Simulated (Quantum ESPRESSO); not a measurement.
Computed results, one entry a study. Some values are withheld and marked by numbers in brackets.

NaYS2 (R-3m): cell and dielectric tensors by ph.x. Symmetry: R-3m, No. 166, trigonal system. The conventional cell has a = 3.935 Å, b = 3.935 Å, c = 19.757 Å, α = 90.00°, β = 90.00°, γ = 120.00°. Nearest to Na lie 6 S at 2.89 Å. Nearest to Y lie 6 S at 2.72 Å. Nearest to S lie 3 Y at 2.72 Å and 3 Na at 2.89 Å. Farther neighbours and most contacts between anions are not listed. The calculation used Quantum ESPRESSO plane-wave DFT, PBEsol, GBRV 1.5 PBEsol potentials; DFPT dielectric tensors, Born charges and zone-centre modes of the host (and 1 further level or step) in Quantum ESPRESSO 7.5, with pp set GBRV 1.5 PBEsol, k points 8x8x8 Gamma-centred, cutoff 544.228 eV, 20 bands, valence Na: 9.0, S: 6.0, Y: 11.0 e, potential kinds Na: us, S: us, Y: us, cell from relaxed with Quantum ESPRESSO at this level in an earlier run in one of its runs. The electronic dielectric constant, mean is [1], the static dielectric constant, mean is [2] and the lowest optical mode is 131 cm⁻¹. The highest optical mode without the long-range field is 272 cm⁻¹. It took 2 runs, 48 min in all on 4 MPI ranks of Arm Neoverse V1, shared host (the runs of this entry).

```
CELL_PARAMETERS angstrom
1.96757 1.13598 6.58551
-1.96757 1.13598 6.58551
0.00000 -2.27196 6.58551
ATOMIC_POSITIONS crystal
Na 0.00000 0.00000 0.00000
Y 0.50000 0.50000 0.50000
S 0.24255 0.24255 0.24255
S 0.75745 0.75745 0.75745
```

Q: Give the missing entries.

[1] electronic dielectric constant, mean (NaYS2 (R-3m)): 5.41. The electrons alone screen by 5.41 on average and the ions raise this to 13.28, so the ions give 59 % of the static constant.
[2] static dielectric constant, mean (NaYS2 (R-3m)): 13.28. The electrons alone screen by 5.41 on average and the ions raise this to 13.28, so the ions give 59 % of the static constant.

[Logs are printed without paths, hosts, clocks, repeated set-up lines and the standing remarks that a program may print on its own settings, such as how far it seeks lower states.]

[Hosts, paths, dates, database ids (printed as entryN), source tags and the programs' standing remarks are cut or masked in the printed files.]
